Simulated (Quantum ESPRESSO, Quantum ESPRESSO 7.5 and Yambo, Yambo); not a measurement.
# FeS2 (Marcasite): G0W0 on several meshes in Yambo

Wanted: mesh dependence of G0W0 for FeS2 (Marcasite).

Calculated with Quantum ESPRESSO 7.5 and Yambo 5.3.0; PBE and many-body steps on it, plane waves.

### Step 1. The structure

The structure is orthorhombic, space group Pnnm (No. 58). Conventional cell: a = 4.445 Å, b = 5.425 Å, c = 3.386 Å, α = 90.00°, β = 90.00°, γ = 90.00°. Fe has 6 S at 2.23 to 2.24 Å nearest. S has 3 Fe at 2.23 to 2.24 Å and 1 S at 2.29 Å nearest. Farther neighbours and most contacts between anions are not listed.

Coordinates:

```cif
data_structure
_symmetry_space_group_name_H-M 'P 1'
_symmetry_Int_Tables_number 1
_cell_length_a 4.4446
_cell_length_b 5.4246
_cell_length_c 3.3864
_cell_angle_alpha 90.000
_cell_angle_beta 90.000
_cell_angle_gamma 90.000
_cell_volume 81.65
loop_
_atom_site_label
_atom_site_type_symbol
_atom_site_fract_x
_atom_site_fract_y
_atom_site_fract_z
_atom_site_occupancy
Fe1 Fe 0.00000 0.00000 0.00000 1
Fe2 Fe 0.50000 0.50000 0.50000 1
S3 S 0.20679 0.37484 0.00000 1
S4 S 0.79321 0.62516 0.00000 1
S5 S 0.70679 0.12516 0.50000 1
S6 S 0.29321 0.87484 0.50000 1
```

Geometry: measured (diffraction); atoms relaxed with PBE. The runs that relaxed it are not among those shown.

### Step 2. Empty states on the mesh, 2×1×2 mesh, 114 bands

This step: Quantum ESPRESSO 7.5; DFT, PBE, plane waves, norm-conserving pseudopotentials.

The sums over transitions need many empty states on a uniform mesh; this step solves for them.

Input file pw.in:

```
&control
  calculation = 'nscf'
  prefix = 'x'
  outdir = 'o'
  pseudo_dir = 'pseudo'
/
&system
  ibrav = 0
  nat = 6
  ntyp = 2
  ecutwfc = 82.0
  nbnd = 114
  force_symmorphic = .true.
/
&electrons
  conv_thr = 1e-9
  electron_maxstep = 80
  diago_full_acc = .true.
  diago_thr_init = 5e-6
/
ATOMIC_SPECIES
  Fe 55.845 Fe.upf
  S 32.06 S.upf
CELL_PARAMETERS angstrom
  4.4446000000 0.0000000000 0.0000000000
  0.0000000000 5.4246000000 0.0000000000
  0.0000000000 0.0000000000 3.3864000000
ATOMIC_POSITIONS crystal
  Fe 0.0000000000 0.0000000000 0.0000000000
  Fe 0.5000000000 0.5000000000 0.5000000000
  S 0.2067948543 0.3748408759 0.0000000000
  S 0.7932051457 0.6251591241 0.0000000000
  S 0.7067948543 0.1251591241 0.5000000000
  S 0.2932051457 0.8748408759 0.5000000000
K_POINTS automatic
  2 1 2 0 0 0
```

The run is started by

```sh
OMP_NUM_THREADS=1 mpirun -n 4 pw.x -nk 4 -in pw.in > pw.out
```

Log:

```text
Program PWSCF v.7.5 starts

     This program is part of the open-source Quantum ESPRESSO suite
     for quantum simulation of materials; please cite
         "P. Giannozzi et al., J. Phys.:Condens. Matter 21 395502 (2009);
         "P. Giannozzi et al., J. Phys.:Condens. Matter 29 465901 (2017);
         "P. Giannozzi et al., J. Chem. Phys. 152 154105 (2020);
     in publications or presentations arising from this work. More details at

     Atomic positions and unit cell read from directory:
     o/x.save/

     Message from routine setup:
[...]
60.5680  60.5680

          k =-0.5000 0.0000 0.0000 (  6932 PWs)   bands (ev):

[...]
42.9265  42.9265  43.0641  43.0642  44.1578  44.1578  44.5055  44.5055
     [... 3 further rows ...]
    56.9363  56.9363  57.7460  57.7460  57.8737  57.8737  59.3537  59.3537
    59.4807  59.4807

          k =-0.5000 0.0000-0.6562 (  6924 PWs)   bands (ev):

     highest occupied, lowest unoccupied level (ev):    12.3537   13.5246

     XML data file, pseudopotentials, collected wavefunctions

=------------------------------------------------------------------------------=
   JOB DONE.
=------------------------------------------------------------------------------=
```

The job ended after 7.4 s (4 MPI ranks of Arm Neoverse V1, shared host; peak memory 0.51 GiB; 29 s of CPU time).

This step gave:

| Item | Value |
| --- | --- |
| gap | 1.171 eV |
| k of the valence top | -0.5, 0, 0 |
| k of the conduction bottom | 0, 0, 0 |
| least direct gap | 1.489 eV |
| k points computed | 4 |
| lowest point of the top converged band, above the valence top | 47.13 eV |

On this mesh the gap is 1.171 eV.

The density comes from a self-consistent run that is not shown.

### Step 3. Conversion and set-up

This step: Yambo 5.3.0; conversion and set-up on PBE, plane waves, norm-conserving pseudopotentials.

The states are converted to the many-body program's format and the q mesh is built.

The run is started by

```sh
(cd o/x.save; p2y > p2y.log; mv SAVE ../..); yambo > setup.log
```

Log:

```text
 Yambo, version 5.3.0

 [02] CORE Variables Setup
 =========================

  [02.01] Unit cells
  ==================

  Cell kind             :  Unknown
  Atoms in the cell     :  Fe  S
  number of Fe atoms    :  2
  number of S  atoms    :   4

  List of atomic masses
  Mass of Fe    :  55.84500
  Mass of S     :  32.06000

  List of atomic coordinates    : [cc]
  Fe1       :  0.000000  0.000000  0.000000  order 1
  Fe2       :  4.199538  5.125504  3.199684  order 2
  S1       :  1.736886  3.842497  0.000000  order 3
  S2       :  6.662191  6.408511  0.000000  order 4
[...]
[03] Transferred momenta grid and indexing
 ==========================================

 IBZ Q-points                                      :   4
 BZ  Q-points                                      :   4

 K/Q-points units:
 rlu = crystal or reduced units; cc = cartesian coordinates; iku = interal k-units

 Q [1]          [rlu]:  0.000000  0.000000  0.000000
 Q [2]          [rlu]:  0.000000  0.000000 -0.500000
 Q [3]          [rlu]: -0.500000  0.000000  0.000000
 Q [4]          [rlu]: -0.500000  0.000000 -0.500000

  [03.01] X indexes
  =================

   [03.01.01] Sigma indexes
   ========================

 [06] Game Over & Game summary
```

### Step 4. 2×1×2

Now the one-shot GW correction: screening in the RPA, then the self-energy of the levels asked for.

This step: G0W0 on PBE, plane waves, norm-conserving pseudopotentials.

Input file gw13.in:

```
HF_and_locXC
gw0
dyson
ppa
em1d
rim_cut
RandQpts= 1000000
RandGvec= 1 RL
EXXRLvcs= 82 Ry
VXCRLvcs= 328 Ry
Chimod= "HARTREE"
% BndsRnXp
 1 | 114 |
%
NGsBlkXp= 9 Ry
% LongDrXp
 1 | 1 | 1 |
%
% GbndRnge
 1 | 114 |
%
DysSolver= "n"
ExtendOut
PPAPntXp= 27.21138 eV
% QPkrange
 3 | 3 | 27 | 30 |
 1 | 1 | 27 | 30 |
%
```

The run is started by

```sh
OMP_NUM_THREADS=2 mpirun -n 2 yambo -F gw13.in -J gw13 -C gw13 > gw13.log
```

Log:

```text
 Yambo, version 5.3.0

 [02] CORE Variables Setup
 =========================

  [... cell, symmetries and grids as in the set-up ...]

  [02.05] Energies & Occupations
  ==============================

  [X] === General ===
  [X] Electronic Temperature                        :  0.000000  0.000000 [eV K]
  [X] Bosonic    Temperature                        :  0.000000  0.000000 [eV K]
  [X] Finite Temperature mode                       : no
  [X] El. density                                   :  0.68588E+24 [cm-3]
  [X] Fermi Level                                   :  12.35374 [eV]

  [X] === Gaps and Widths ===
  [X] Conduction Band Min                           :  1.170822 [eV]
  [X] Valence Band Max                              :  0.000000 [eV]
  [X] Filled Bands                                  :  28
  [X] Empty Bands                                   :   29  114
  [X] Direct Gap                                    :  1.488694 [eV]
  [X] Direct Gap localized at k                     :  1
  [X] Indirect Gap                                  :  1.170822 [eV]
  [X] Indirect Gap between kpts                     :  3  1
  [X] Last valence band width                       :  0.317872 [eV]
  [X] 1st conduction band width                     :  0.745817 [eV]

 [03] Transferred momenta grid and indexing
 ==========================================

 IBZ Q-points                                      :   4
 BZ  Q-points                                      :   4

 K/Q-points units:
 rlu = crystal or reduced units; cc = cartesian coordinates; iku = interal k-units

 Q [1]          [rlu]:  0.000000  0.000000  0.000000
 Q [2]          [rlu]:  0.000000  0.000000 -0.500000
 Q [3]          [rlu]: -0.500000  0.000000  0.000000
 Q [4]          [rlu]: -0.500000  0.000000 -0.500000

 [04] Coloumb potential Random Integration (RIM)
 ===============================================

  [04.01] RIM initialization
  ==========================

  * Diagonal components only detected *

  8 x (sBL volume)        :  0.900398 [a.u.]
  sBZ random points       :  1000000
  Points outside the sBZ  :   7992674
  RL volume               :  0.450199 [a.u.]
  Integrated volume       :  0.450611 [a.u.]

  [04.02] RIM integrals
  =====================

  Gamma point sphere radius             :  0.175157 [a.u.]
  Points outside the sphere             :   799977
  [Int_sBZ(q=0) 1/q^2]*(Vol_sBZ)^(-1/3) =:  7.519710
                                 should be <:  7.795600

  Summary of Coulomb integrals for non-metallic bands |Q|[au] RIM/Bare

  Q [1] 0.100000E-4 0.964609 * Q [3] 0.374040 0.874358
  Q [2] 0.490922 1.042082 * Q [4] 0.617180 1.014019

 [05] Dipoles
 ============

  [05.01] Setup: observables and procedures
  =========================================

  [WARNING] [x,Vnl] slows the Dipoles computation. To neglect it rename the ns.kb_pp file

 [06] Dynamic Dielectric Matrix (PPA)
 ====================================

 [WR./gw13//ndb.pp]--------------------------------------------------------------
  Brillouin Zone Q/K grids (IBZ/BZ)                :   4   4   4   4
  RL vectors                                       :   8353 [WF]
  Coulomb cutoff potential                         : none
  Electronic Temperature                           :  0.000000 [K]
  Bosonic    Temperature                           :  0.000000 [K]
  PPA    diel. fun.  energies                      : Perdew, Burke & Ernzerhof(X)+Perdew, Burke & Ernzerhof(C)
  wavefunctions                                    : Perdew, Burke & Ernzerhof(X)+Perdew, Burke & Ernzerhof(C)
  Global Gauge                                     : length
  X matrix size                                    :  235
  X band range                                     :    1  114
  X e/h energy range                               : -1.000000 -1.000000 [eV]
  X Time ordering                                  : R
  X Hxc Kernel                                     : HARTREE
  X Drude frequency                                :  0.000000  0.000000
  X poles                                          :  100.0000 [o/o]
  RL vectors in the sum                            :   8353
  [r,Vnl] included                                 : yes
  Field direction                                  :  0.577350E-5  0.577350E-5  0.577350E-5
  BZ energy Double Grid                            : no
  BZ energy DbGd points                            : 0
  BZ Q point size factor                           : -1.000000
  X Optical Averaged directions                    : none

 [07] Local Exchange-Correlation + Non-Local Fock
 ================================================

 [VXC] Plane waves :   55335
 [EXS] Plane waves :   6915

 QP @ state[ 1 ] K range:  1  1
 QP @ state[ 1 ] b range:  27  30
 QP @ state[ 2 ] K range:  3  3
 QP @ state[ 2 ] b range:  27  30

 [xc] Functional : Perdew, Burke & Ernzerhof(X)+Perdew, Burke & Ernzerhof(C)
 [xc] LIBXC used to calculate xc functional
  PP Number of Atomic Species                      :  2
  NLCC RL compoments                               :   55335
  PP Number of Atomic Species                      :  2
  NLCC RL compoments                               :   55335

 [xc] E_xc :  -35.27601 [Ha]
      E_xc :  -70.55202 [Ry]

  Local XC kind (lXC) : Perdew, Burke & Ernzerhof(X)+Perdew, Burke & Ernzerhof(C)
  Non-Local XC kind (nlXC) : Hartree-Fock

  Corrections @ K [1] :  [eV]
 <27|nlXC|27> = -29.85892  0.16524E-16 <27|lXC|27> = -26.41878 -0.11328E-14
 <28|nlXC|28> = -29.33843 -0.52388E-17 <28|lXC|28> = -25.84101  0.37937E-15
 <29|nlXC|29> = -8.736149  0.19399E-18 <29|lXC|29> = -13.18085 -0.30659E-22
 <30|nlXC|30> = -21.79464  0.12376E-17 <30|lXC|30> = -26.70076 -0.75411E-15

  Corrections @ K [3] :  [eV]
 <27|nlXC|27> = -25.88505  0.66849E-17 <27|lXC|27> = -22.85780  0.46025E-20
 <28|nlXC|28> = -25.88504  0.11972E-16 <28|lXC|28> = -22.85776 -0.18824E-15
 <29|nlXC|29> = -13.16195 -0.92037E-17 <29|lXC|29> = -17.24746 -0.47214E-16
 <30|nlXC|30> = -13.16211  0.49841E-17 <30|lXC|30> = -17.24758  0.94053E-16

 [08] Dyson equation: Newton solver
 ==================================

  [08.01] G0W0 (W PPA)
  ====================

  [  GW  ] Bands range     :    1  114
  [GW/PPA] G damping       :  0.100000 [eV]

  QP @ state[ 1 ] K range:  1  1
  QP @ state[ 1 ] b range:  27  30
  QP @ state[ 2 ] K range:  3  3
  QP @ state[ 2 ] b range:  27  30

   Sc/G bands                                       :    1  114
   Sc/G damping                                     :  0.100000 ev
   Sc bands terminator                              : no
   Sx RL components                                 :   6915

   QP @ state[ 1 ] K range                          :  1  1
   QP @ state[ 1 ] b range                          :  27  30
   QP @ state[ 2 ] K range                          :  3  3
   QP @ state[ 2 ] b range                          :  27  30
   GF energies kind                                 : Perdew, Burke & Ernzerhof(X)+Perdew, Burke & Ernzerhof(C)
   GF WF`s kind                                     : Perdew, Burke & Ernzerhof(X)+Perdew, Burke & Ernzerhof(C)
   Xs energies kind                                 : Perdew, Burke & Ernzerhof(X)+Perdew, Burke & Ernzerhof(C)
   Xs WF`s kind                                     : Perdew, Burke & Ernzerhof(X)+Perdew, Burke & Ernzerhof(C)

 [11] Game Over & Game summary
```

This step gave:

- G0W0 gap on the points computed: 0.7648 eV
- starting gap on the mesh: 1.171 eV
- k of the valence top: -0.5, 0, 0
- k of the conduction bottom: 0, 0, 0
- least direct G0W0 gap on the computed points: 0.8227 eV
- Z at the valence top: 0.7364
- Z at the conduction bottom: 0.7814

The gap on the mesh goes from 1.17 eV to 0.76 eV, a correction of −0.41 eV.

### Step 5. Empty states on the mesh, 2×2×2 mesh, 114 bands

This step: Quantum ESPRESSO 7.5; DFT, PBE, plane waves, norm-conserving pseudopotentials.

Changes to pw.in since step 2:

```diff
@@ -35,2 +35,2 @@
 K_POINTS automatic
-  2 1 2 0 0 0
+  2 2 2 0 0 0
```

The run is started by

```sh
OMP_NUM_THREADS=1 mpirun -n 4 pw.x -nk 4 -in pw.in > pw.out
```

Log:

```text
[banner, memory and clock lines left out]
Program PWSCF v.7.5 starts

     Atomic positions and unit cell read from directory:
     o/x.save/

     Message from routine setup:
     using ibrav=0 with symmetry is DISCOURAGED, use correct ibrav instead

     G-vector sticks info

     bravais-lattice index     =            0
     lattice parameter (alat)  =       8.3991  a.u.
     unit-cell volume          =     550.9793 (a.u.)^3
     number of atoms/cell      =            6
     number of atomic types    =            2
     number of electrons       =        56.00
[...]
k = 0.0000 0.0000-0.6562 (  6922 PWs)   bands (ev):

[...]
[... 3 further rows ...]
[...]
60.5680  60.5680

          k = 0.0000-0.4097 0.0000 (  6878 PWs)   bands (ev):

[...]
41.3639  41.3639  41.5615  41.5615  44.2563  44.2563  45.3034  45.3034
     [... 3 further rows ...]
    58.3702  58.3702  59.0580  59.0580  60.5255  60.5255  60.8361  60.8361
    61.6900  61.6900

          k = 0.0000-0.4097-0.6562 (  6928 PWs)   bands (ev):

     [... further k-points ...]

     highest occupied, lowest unoccupied level (ev):    12.3537   13.2950

     XML data file, pseudopotentials, collected wavefunctions
```

Elapsed: 15 s, on 4 MPI ranks; peak memory 0.51 GiB; 60 s of CPU time.

This step gave:

```yaml
gap: 0.9413 eV
k_of_the_valence_top: -0.5, 0, 0
k_of_the_conduction_bottom: 0, -0.5, -0.5
least_direct_gap: 1.173 eV
k_points_computed: 8
lowest_point_of_the_top_converged_band_above_the_valence_top: 47.10 eV
```

On this mesh the gap is 0.941 eV.

### Step 6. Conversion and set-up

This step: Yambo 5.3.0; conversion and set-up on PBE, plane waves, norm-conserving pseudopotentials.

The run is started by

```sh
(cd o/x.save; p2y > p2y.log; mv SAVE ../..); yambo > setup.log
```

Log:

```text
 Yambo, version 5.3.0

 [02] CORE Variables Setup
 =========================

  [02.01] Unit cells
  ==================

  Cell kind             :  Unknown
  Atoms in the cell     :  Fe  S
  number of Fe atoms    :  2
  number of S  atoms    :   4

  List of atomic masses
  Mass of Fe    :  55.84500
  Mass of S     :  32.06000

  List of atomic coordinates    : [cc]
  Fe1       :  0.000000  0.000000  0.000000  order 1
  Fe2       :  4.199538  5.125504  3.199684  order 2
  S1       :  1.736886  3.842497  0.000000  order 3
  S2       :  6.662191  6.408511  0.000000  order 4
[...]
==========================================

 IBZ Q-points                                      :   8
 BZ  Q-points                                      :   8

 K/Q-points units:
 rlu = crystal or reduced units; cc = cartesian coordinates; iku = interal k-units

 Q [1]          [rlu]:  0.000000  0.000000  0.000000
 Q [2]          [rlu]:  0.000000  0.000000 -0.500000
 Q [3]          [rlu]:  0.000000 -0.500000  0.000000
[...]
Q [7]          [rlu]: -0.500000 -0.500000  0.000000
 Q [8]          [rlu]: -0.500000 -0.500000 -0.500000

  [03.01] X indexes
  =================

   [03.01.01] Sigma indexes
   ========================

 [06] Game Over & Game summary
```

(Continued in part 2 of 3.)

[Paths, hosts, dates, memory and timing lines, banners, echoed tables and standing remarks are left out of the program output.]

[Logs are printed without paths, hosts, clocks, repeated set-up lines and the standing remarks that a program may print on its own settings, such as how far it seeks lower states.]

[Runs of the session that timed out or met a known fault of the program may be left out.]

[Hosts, paths, dates, database ids (printed as entryN), source tags and the programs' standing remarks are cut or masked in the printed files.]
